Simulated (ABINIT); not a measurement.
# Ba2TaBiO6 (R-3): G0W0 in ABINIT against the wavefunction cutoff in GW

Aim: move the wavefunction cutoff in GW of a G0W0 run on Ba2TaBiO6 (R-3) over a wide range.

Method: LDA and many-body steps on it, plane waves, in ABINIT 10.8.3.

## (1) The starting structure

Symmetry: R-3, No. 148, trigonal system. The conventional cell has a = 6.151 Å, b = 6.151 Å, c = 14.869 Å, α = 90.00°, β = 90.00°, γ = 120.00°. Ba has 12 O at 2.76 to 3.40 Å nearest. Nearest to Ta lie 6 O at 2.01 Å. Nearest to Bi lie 6 O at 2.36 Å. O has 1 Ta at 2.01 Å and 1 Bi at 2.36 Å and 4 Ba at 2.76 to 3.40 Å nearest. Farther neighbours and most contacts between anions are not listed.

The cell and positions are those that the Materials Project relaxed with its own functionals (PBE, PBE+U or r2SCAN), kept fixed. Spin-orbit coupling is left out unless a step names it.

## (2) Screening, 2×2×2 mesh, 150 bands, screening to 130.6 eV

This step: ABINIT 10.8.3; RPA screening on LDA, plane waves, norm-conserving pseudopotentials.

The RPA dielectric matrix is built and inverted for each q.

Contents of run.abi:

```
acell 3*1.0 Angstrom
rprim 
  3.075626834241 1.775713980676 4.956223105800
  -3.075626834241 1.775713980676 4.956223105800
  0.000000000000 -3.551427961352 4.956223105800
ntypat 4
znucl 56 73 83 8
natom 10
typat 1 1 2 3 4 4 4 4 4 4
xred 
  0.748816000000 0.748816000000 0.748816000000
  0.251184000000 0.251184000000 0.251184000000
  0.500000000000 0.500000000000 0.500000000000
  0.000000000000 0.000000000000 0.000000000000
  0.725510000000 0.218856000000 0.322035000000
  0.218856000000 0.322035000000 0.725510000000
  0.322035000000 0.725510000000 0.218856000000
  0.274490000000 0.781144000000 0.677965000000
  0.677965000000 0.274490000000 0.781144000000
  0.781144000000 0.677965000000 0.274490000000
pp_dirpath "pseudos"
pseudos "Ba.upf, Ta.upf, Bi.upf, O.upf"
ecut 36
ngkpt 2 2 2
nshiftk 1
shiftk 0 0 0
kptopt 1
chksymbreak 0
istwfk *1
occopt 1
irdwfk 1
optdriver 3
nband 150
ecuteps 4.8
inclvkb 2
awtr 1
symchi 1
ecutwfn 10.8
indata_prefix "in"
outdata_prefix "out"
tmpdata_prefix "tmp"
```

Command:

```
OMP_NUM_THREADS=1 mpirun -n 8 abinit run.abi > log
```

Output:

```text
.Version 10.8.3 of ABINIT. v10.8.2 released Aug 2026.

 Symmetries : space group R-3 (#148); Bravais hR (rhombohedral)
[... echo of the input left out ...]
== DATASET  1 ==================================================================
-   mpi_nproc: 8, omp_nthreads: 1 (-1 if OMP is not activated)

--- !DatasetInfo
iteration_state: {dtset: 1, }
dimensions: {natom: 10, nkpt: 4, mband: 150, nsppol: 1, nspinor: 1, nspden: 1, mpw: 1867, }
cutoff_energies: {ecut:  10.8, pawecutdg:  -1.0, }
electrons: {nelect:   8.40000000E+01, charge:   0.00000000E+00, occopt:   1.00000000E+00, tsmear:   1.00000000E-02, }

 SCREENING: Calculation of the susceptibility and dielectric matrices

 Based on a program developped by R.W. Godby, V. Olevano, G. Onida, and L. Reining.
 Incorporated in ABINIT by V. Olevano, G.-M. Rignanese, and M. Torrent.
.Using double precision arithmetic ; gwpc =  8

[... cell and pseudopotentials left out ...]
--------------------------------------------------------------------------------

 ==== K-mesh for the wavefunctions ====
 Number of points in the irreducible wedge :     4
[... list of points left out ...]
 Together with  6 symmetry operations and time-reversal symmetry
 yields     8 points in the full Brillouin Zone.

 ==== Q-mesh for the screening function ====
 Number of points in the irreducible wedge :     4
[... list of points left out ...]
 Together with  6 symmetry operations and time-reversal symmetry
 yields     8 points in the full Brillouin Zone.

 setmesh: FFT mesh size selected  =    30x   30x   30
          total number of points  =        27000

 vcoul_init : cutoff-mode = AUXILIARY_FUNCTION
 q-points for optical limit:   1
     1)      0.000010    0.000020    0.000030

- screening: taking advantage of time-reversal symmetry
- Maximum band index for partially occupied states nbvw = 42
- Remaining bands to be divided among processors   nbcw = 108
- Number of bands treated by each node ~13

 Number of electrons calculated from density =   83.2667; Expected =   84.0000
 average of density, n =  0.075974
 r_s =    1.4647
 omega_plasma =   26.5882 [eV]

 calculating chi0 at frequencies [eV] :
  1    0.000000E+00    0.000000E+00
  2    0.000000E+00    2.658817E+01

--------------------------------------------------------------------------------
  q-point number  1        q = ( 0.000000, 0.000000, 0.000000) [r.l.u.]
--------------------------------------------------------------------------------
[... chi0 elements left out ...]
 For q-point:  0.000010 0.000020 0.000030
  dielectric constant =   6.8778
  dielectric constant without local fields =   7.5071

  Average fulfillment of the sum rule on Im[epsilon] for q-point    1 :     53.57  [%]
[... wings left out ...]
  q-point number  2        q = ( 0.500000, 0.000000, 0.000000) [r.l.u.]
--------------------------------------------------------------------------------
[... chi0 elements left out ...]
  Average fulfillment of the sum rule on Im[epsilon] for q-point    2 :     61.55  [%]

 [... 2 further q-points ...]
```

The job ended after 14 s (8 MPI ranks of AMD EPYC 9B14 (Zen 4), shared host; peak memory 1.7 GiB).

This step gave:

| Property | Result |
| --- | --- |
| ε∞ with local fields, on this mesh, along the program's q direction | 6.878 |
| the same without local fields | 7.507 |
| plasma frequency | 26.59 eV |
| plane waves in the screening matrix | 537 |

Local fields lower ε∞ by 8 %. On a Γ-centred mesh this coarse the value itself is usually too large, while a short band sum pulls it down.

## (3) 10.8 Ha

This step: G0W0 on LDA, plane waves, norm-conserving pseudopotentials.

run.abi, as its differences from that of step 2:

```diff
@@ -31,8 +31,19 @@
 irdwfk 1
-optdriver 3
+optdriver 4
 nband 150
+gwcalctyp 0
+ecutsigx 10.8
+symsigma 1
+nkptgw 3
+kptgw 
+  0.5000000000 0.5000000000 0.5000000000
+  0.5000000000 0.0000000000 0.0000000000
+  0.0000000000 0.0000000000 0.0000000000
+bdgw 
+  41 45
+  41 44
+  40 44
 ecuteps 4.8
-inclvkb 2
-awtr 1
-symchi 1
+irdscr 1
+ppmodel 1
 ecutwfn 10.8
```

Output:

```text
.Version 10.8.3 of ABINIT. v10.8.2 released Aug 2026.

 Symmetries : space group R-3 (#148); Bravais hR (rhombohedral)
[... echo of the input left out ...]
== DATASET  1 ==================================================================
-   mpi_nproc: 8, omp_nthreads: 1 (-1 if OMP is not activated)

--- !DatasetInfo
iteration_state: {dtset: 1, }
dimensions: {natom: 10, nkpt: 4, mband: 150, nsppol: 1, nspinor: 1, nspden: 1, mpw: 1867, }
cutoff_energies: {ecut:  10.8, pawecutdg:  -1.0, }
electrons: {nelect:   8.40000000E+01, charge:   0.00000000E+00, occopt:   1.00000000E+00, tsmear:   1.00000000E-02, }

 SIGMA: Calculation of the GW corrections

 Based on a program developped by R.W. Godby, V. Olevano, G. Onida, and L. Reining.
 Incorporated in ABINIT by V. Olevano, G.-M. Rignanese, and M. Torrent.
.Using double precision arithmetic ; gwpc =  8

[... cell and pseudopotentials left out ...]
--------------------------------------------------------------------------------

 ==== K-mesh for the wavefunctions ====
 Number of points in the irreducible wedge :     4
[... list of points left out ...]
 Together with  6 symmetry operations and time-reversal symmetry
 yields     8 points in the full Brillouin Zone.

 ==== Q-mesh for screening function ====
 Number of points in the irreducible wedge :     4
[... list of points left out ...]
 Together with  6 symmetry operations and time-reversal symmetry
 yields     8 points in the full Brillouin Zone.

 vcoul_init : cutoff-mode = AUXILIARY_FUNCTION
 q-points for optical limit:   1
     1)      0.000010    0.000020    0.000030
 setmesh: FFT mesh size selected  =    36x   36x   36
          total number of points  =        46656

 Number of electrons calculated from density =   83.2667; Expected =   84.0000
 average of density, n =  0.075974
 r_s =    1.4647
 omega_plasma =   26.5882 [eV]

 === KS Band Gaps ===
  >>>> For spin  1
   Minimum direct gap =   2.5944 [eV], located at k-point      :   0.5000  0.0000  0.0000
   Fundamental gap    =   2.5660 [eV], Top of valence bands at :   0.5000  0.5000  0.5000
                                       Bottom of conduction at :   0.5000  0.0000  0.0000
 SIGMA fundamental parameters:
 PLASMON POLE MODEL  1
 number of plane-waves for SigmaX                 1867
 number of plane-waves for SigmaC and W            537
 number of plane-waves for wavefunctions          1867
 number of bands                                   150
 number of independent spin polarizations            1
 number of spinorial components                      1
 number of k-points in IBZ                           4
 number of q-points in IBZ                           4
 number of symmetry operations                       6
 number of k-points in BZ                            8
 number of q-points in BZ                            8
 number of frequencies for dSigma/dE                 9
 frequency step for dSigma/dE [eV]                0.25
 number of omega for Sigma on real axis              0
 max omega for Sigma on real axis  [eV]           0.00
 zcut for avoiding poles [eV]                     0.10

 EPSILON^-1 parameters (SCR file):
 dimension of the eps^-1 matrix on file            537
 dimension of the eps^-1 matrix used               537
 number of plane-waves for wavefunctions          1867
 number of bands                                   150
 number of q-points in IBZ                           4
 number of frequencies                               2
 number of real frequencies                          1
 number of imag frequencies                          1

 matrix elements of self-energy operator (all in [eV])

 Perturbative Calculation

--- !SelfEnergy_ee
iteration_state: {dtset: 1, }
kpoint     : [   0.500,    0.500,    0.500, ]
spin       : 1
KS_gap     :    2.705
QP_gap     :    3.668
Delta_QP_KS:    0.963
data: !SigmaeeData |
     Band     E0 <VxcDFT>   SigX SigC(E0)      Z dSigC/dE  Sig(E)    E-E0       E
       41   4.319 -17.810 -22.203   4.876   0.775  -0.290 -17.435   0.374   4.693
       42   5.829 -19.159 -21.992   3.584   0.795  -0.258 -18.562   0.597   6.427
       43   8.534 -14.006  -9.062  -3.055   0.826  -0.211 -12.446   1.560  10.094
       44   8.985 -14.424  -9.469  -2.994   0.826  -0.211 -12.806   1.619  10.604
       45   8.985 -14.424  -9.469  -2.994   0.826  -0.211 -12.806   1.619  10.604

--- !SelfEnergy_ee
iteration_state: {dtset: 1, }
kpoint     : [   0.500,    0.000,    0.000, ]
spin       : 1
KS_gap     :    2.594
QP_gap     :    3.566
Delta_QP_KS:    0.972
data: !SigmaeeData |
     Band     E0 <VxcDFT>   SigX SigC(E0)      Z dSigC/dE  Sig(E)    E-E0       E
       41   4.596 -18.020 -22.252   4.782   0.776  -0.289 -17.593   0.427   5.023
[...]
--- !SelfEnergy_ee
iteration_state: {dtset: 1, }
kpoint     : [   0.000,    0.000,    0.000, ]
spin       : 1
KS_gap     :    3.957
QP_gap     :    4.725
Delta_QP_KS:    0.768
data: !SigmaeeData |
     Band     E0 <VxcDFT>   SigX SigC(E0)      Z dSigC/dE  Sig(E)    E-E0       E
[...]
42   5.059 -18.481 -22.135   4.322   0.781  -0.280 -17.959   0.522   5.581
       43   9.016 -12.832  -8.591  -2.690   0.832  -0.202 -11.542   1.290  10.306
       44   9.195 -15.123  -9.155  -3.498   0.817  -0.224 -13.104   2.018  11.214

== END DATASET(S) ==============================================================
================================================================================

 -outvars: echo values of variables after computation  --------
           etotal      0.0000000000E+00
            nband         150
             nkpt           4
          spgroup         148
 [... the other variables as echoed above ...]

 Calculation completed.
```

Elapsed: 20 s, on 8 MPI ranks; peak memory 1.5 GiB.

This step gave:

| Item | Value |
| --- | --- |
| G0W0 gap on the points computed | 3.529 eV |
| starting gap on the mesh | 2.566 eV |
| k of the valence top | 0.5, 0.5, 0.5 |
| k of the conduction bottom | 0.5, 0, 0 |
| Z at the valence top | 0.795 |
| Z at the conduction bottom | 0.828 |
| least direct G0W0 gap on the computed points | 3.566 eV |

## (4) Screening, 2×2×2 mesh, 150 bands, screening to 130.6 eV

This step: RPA screening on LDA, plane waves, norm-conserving pseudopotentials.

run.abi, as its differences from that of step 3:

```diff
@@ -31,20 +31,9 @@
 irdwfk 1
-optdriver 4
+optdriver 3
 nband 150
-gwcalctyp 0
-ecutsigx 10.8
-symsigma 1
-nkptgw 3
-kptgw 
-  0.5000000000 0.5000000000 0.5000000000
-  0.5000000000 0.0000000000 0.0000000000
-  0.0000000000 0.0000000000 0.0000000000
-bdgw 
-  41 45
-  41 44
-  40 44
 ecuteps 4.8
-irdscr 1
-ppmodel 1
-ecutwfn 10.8
+inclvkb 2
+awtr 1
+symchi 1
+ecutwfn 18
 indata_prefix "in"
```

Output:

```text
.Version 10.8.3 of ABINIT. v10.8.2 released Aug 2026.

 Symmetries : space group R-3 (#148); Bravais hR (rhombohedral)
[... echo of the input left out ...]
== DATASET  1 ==================================================================
-   mpi_nproc: 8, omp_nthreads: 1 (-1 if OMP is not activated)

--- !DatasetInfo
iteration_state: {dtset: 1, }
dimensions: {natom: 10, nkpt: 4, mband: 150, nsppol: 1, nspinor: 1, nspden: 1, mpw: 4018, }
cutoff_energies: {ecut:  18.0, pawecutdg:  -1.0, }
electrons: {nelect:   8.40000000E+01, charge:   0.00000000E+00, occopt:   1.00000000E+00, tsmear:   1.00000000E-02, }

 SCREENING: Calculation of the susceptibility and dielectric matrices

 Based on a program developped by R.W. Godby, V. Olevano, G. Onida, and L. Reining.
 Incorporated in ABINIT by V. Olevano, G.-M. Rignanese, and M. Torrent.
.Using double precision arithmetic ; gwpc =  8

[... cell and pseudopotentials left out ...]
--------------------------------------------------------------------------------

 ==== K-mesh for the wavefunctions ====
 Number of points in the irreducible wedge :     4
[... list of points left out ...]
 Together with  6 symmetry operations and time-reversal symmetry
 yields     8 points in the full Brillouin Zone.

 ==== Q-mesh for the screening function ====
 Number of points in the irreducible wedge :     4
[... list of points left out ...]
 Together with  6 symmetry operations and time-reversal symmetry
 yields     8 points in the full Brillouin Zone.

 setmesh: FFT mesh size selected  =    36x   36x   36
          total number of points  =        46656

 vcoul_init : cutoff-mode = AUXILIARY_FUNCTION
 q-points for optical limit:   1
     1)      0.000010    0.000020    0.000030

- screening: taking advantage of time-reversal symmetry
- Maximum band index for partially occupied states nbvw = 42
- Remaining bands to be divided among processors   nbcw = 108
- Number of bands treated by each node ~13

 Number of electrons calculated from density =   83.9318; Expected =   84.0000
 average of density, n =  0.076581
 r_s =    1.4608
 omega_plasma =   26.6942 [eV]

 calculating chi0 at frequencies [eV] :
  1    0.000000E+00    0.000000E+00
  2    0.000000E+00    2.669416E+01

--------------------------------------------------------------------------------
  q-point number  1        q = ( 0.000000, 0.000000, 0.000000) [r.l.u.]
--------------------------------------------------------------------------------
[... chi0 elements left out ...]
 For q-point:  0.000010 0.000020 0.000030
  dielectric constant =   6.6206
  dielectric constant without local fields =   7.2293

  Average fulfillment of the sum rule on Im[epsilon] for q-point    1 :     53.78  [%]
[... wings left out ...]
  q-point number  2        q = ( 0.500000, 0.000000, 0.000000) [r.l.u.]
--------------------------------------------------------------------------------
[... chi0 elements left out ...]
  Average fulfillment of the sum rule on Im[epsilon] for q-point    2 :     61.64  [%]

 [... 2 further q-points ...]
```

Wall time 21 s (8 MPI ranks); peak memory 2.6 GiB; 2.8 min of CPU time.

Numbers from this step:

| Property | Result |
| --- | --- |
| ε∞ with local fields, on this mesh, along the program's q direction | 6.621 |
| the same without local fields | 7.229 |
| plasma frequency | 26.69 eV |
| plane waves in the screening matrix | 537 |

## (5) 18 Ha

The self-energy is evaluated for the states that the input lists, and the levels follow from it, in one-shot runs by the linearised quasiparticle equation.

This step: G0W0 on LDA, plane waves, norm-conserving pseudopotentials.

run.abi, as its differences from that of step 4:

```diff
@@ -31,8 +31,19 @@
 irdwfk 1
-optdriver 3
+optdriver 4
 nband 150
+gwcalctyp 0
+ecutsigx 18
+symsigma 1
+nkptgw 3
+kptgw 
+  0.5000000000 0.5000000000 0.5000000000
+  0.5000000000 0.0000000000 0.0000000000
+  0.0000000000 0.0000000000 0.0000000000
+bdgw 
+  41 45
+  41 44
+  40 44
 ecuteps 4.8
-inclvkb 2
-awtr 1
-symchi 1
+irdscr 1
+ppmodel 1
 ecutwfn 18
```

Output:

```text
.Version 10.8.3 of ABINIT. v10.8.2 released Aug 2026.

 Symmetries : space group R-3 (#148); Bravais hR (rhombohedral)
[... echo of the input left out ...]
== DATASET  1 ==================================================================
-   mpi_nproc: 8, omp_nthreads: 1 (-1 if OMP is not activated)

--- !DatasetInfo
iteration_state: {dtset: 1, }
dimensions: {natom: 10, nkpt: 4, mband: 150, nsppol: 1, nspinor: 1, nspden: 1, mpw: 4018, }
cutoff_energies: {ecut:  18.0, pawecutdg:  -1.0, }
electrons: {nelect:   8.40000000E+01, charge:   0.00000000E+00, occopt:   1.00000000E+00, tsmear:   1.00000000E-02, }

 SIGMA: Calculation of the GW corrections

 Based on a program developped by R.W. Godby, V. Olevano, G. Onida, and L. Reining.
 Incorporated in ABINIT by V. Olevano, G.-M. Rignanese, and M. Torrent.
.Using double precision arithmetic ; gwpc =  8

[... cell and pseudopotentials left out ...]
--------------------------------------------------------------------------------

 ==== K-mesh for the wavefunctions ====
 Number of points in the irreducible wedge :     4
[... list of points left out ...]
 Together with  6 symmetry operations and time-reversal symmetry
 yields     8 points in the full Brillouin Zone.

 ==== Q-mesh for screening function ====
 Number of points in the irreducible wedge :     4
[... list of points left out ...]
 Together with  6 symmetry operations and time-reversal symmetry
 yields     8 points in the full Brillouin Zone.

 vcoul_init : cutoff-mode = AUXILIARY_FUNCTION
 q-points for optical limit:   1
     1)      0.000010    0.000020    0.000030
 setmesh: FFT mesh size selected  =    45x   45x   45
          total number of points  =        91125

 Number of electrons calculated from density =   83.9318; Expected =   84.0000
[...]
number of plane-waves for wavefunctions          3959
 number of bands                                   150
 number of q-points in IBZ                           4
 number of frequencies                               2
 number of real frequencies                          1
 number of imag frequencies                          1

 matrix elements of self-energy operator (all in [eV])

 Perturbative Calculation

--- !SelfEnergy_ee
iteration_state: {dtset: 1, }
kpoint     : [   0.500,    0.500,    0.500, ]
spin       : 1
KS_gap     :    2.705
QP_gap     :    3.764
Delta_QP_KS:    1.060
data: !SigmaeeData |
     Band     E0 <VxcDFT>   SigX SigC(E0)      Z dSigC/dE  Sig(E)    E-E0       E
       41   4.319 -18.444 -23.208   5.071   0.765  -0.307 -18.209   0.235   4.555
       42   5.829 -19.826 -22.971   3.706   0.787  -0.271 -19.384   0.442   6.271
       43   8.534 -14.111  -9.250  -3.041   0.825  -0.212 -12.610   1.501  10.035
[...]
--- !SelfEnergy_ee
iteration_state: {dtset: 1, }
kpoint     : [   0.500,    0.000,    0.000, ]
spin       : 1
KS_gap     :    2.594
QP_gap     :    3.669
Delta_QP_KS:    1.075
data: !SigmaeeData |
     Band     E0 <VxcDFT>   SigX SigC(E0)      Z dSigC/dE  Sig(E)    E-E0       E
[...]
--- !SelfEnergy_ee
iteration_state: {dtset: 1, }
kpoint     : [   0.000,    0.000,    0.000, ]
spin       : 1
KS_gap     :    3.957
QP_gap     :    4.829
Delta_QP_KS:    0.872
data: !SigmaeeData |
     Band     E0 <VxcDFT>   SigX SigC(E0)      Z dSigC/dE  Sig(E)    E-E0       E
[...]
43   9.016 -13.001  -8.842  -2.669   0.830  -0.205 -11.764   1.238  10.254
       44   9.195 -15.295  -9.445  -3.487   0.815  -0.227 -13.370   1.925  11.120

== END DATASET(S) ==============================================================
================================================================================

 -outvars: echo values of variables after computation  --------
           etotal      0.0000000000E+00
            nband         150
             nkpt           4
          spgroup         148
 [... the other variables as echoed above ...]

 Calculation completed.
```

It took 21 s on 8 MPI ranks; peak memory 1.8 GiB.

Numbers from this step:

* G0W0 gap on the points computed: 3.632 eV
* starting gap on the mesh: 2.566 eV
* k of the valence top: 0.5, 0.5, 0.5
* k of the conduction bottom: 0.5, 0, 0
* Z at the valence top: 0.787
* Z at the conduction bottom: 0.827
* least direct G0W0 gap on the computed points: 3.669 eV

The gap on the mesh goes from 2.57 eV to 3.63 eV, a correction of +1.07 eV.

(Continued in part 2 of 2.)

[Paths, hosts, dates, memory and timing lines, banners, echoed tables and standing remarks are left out of the program output.]

[Logs are printed without paths, hosts, clocks, repeated set-up lines and the standing remarks that a program may print on its own settings, such as how far it seeks lower states.]

[Runs of the session that timed out or met a known fault of the program may be left out.]

[Hosts, paths, dates, database ids (printed as entryN), source tags and the programs' standing remarks are cut or masked in the printed files.]

[G0W0 gaps are taken among the corrected bands and points alone; a level outside them can change the order at an edge.]

[Where the unnamed code stands beside ABINIT at settings called matched, ABINIT's density can come from a denser mesh and the files from another edition; pairs whose starting gaps differed by over 0.03 eV were left out, so agreement reads better than it is.]
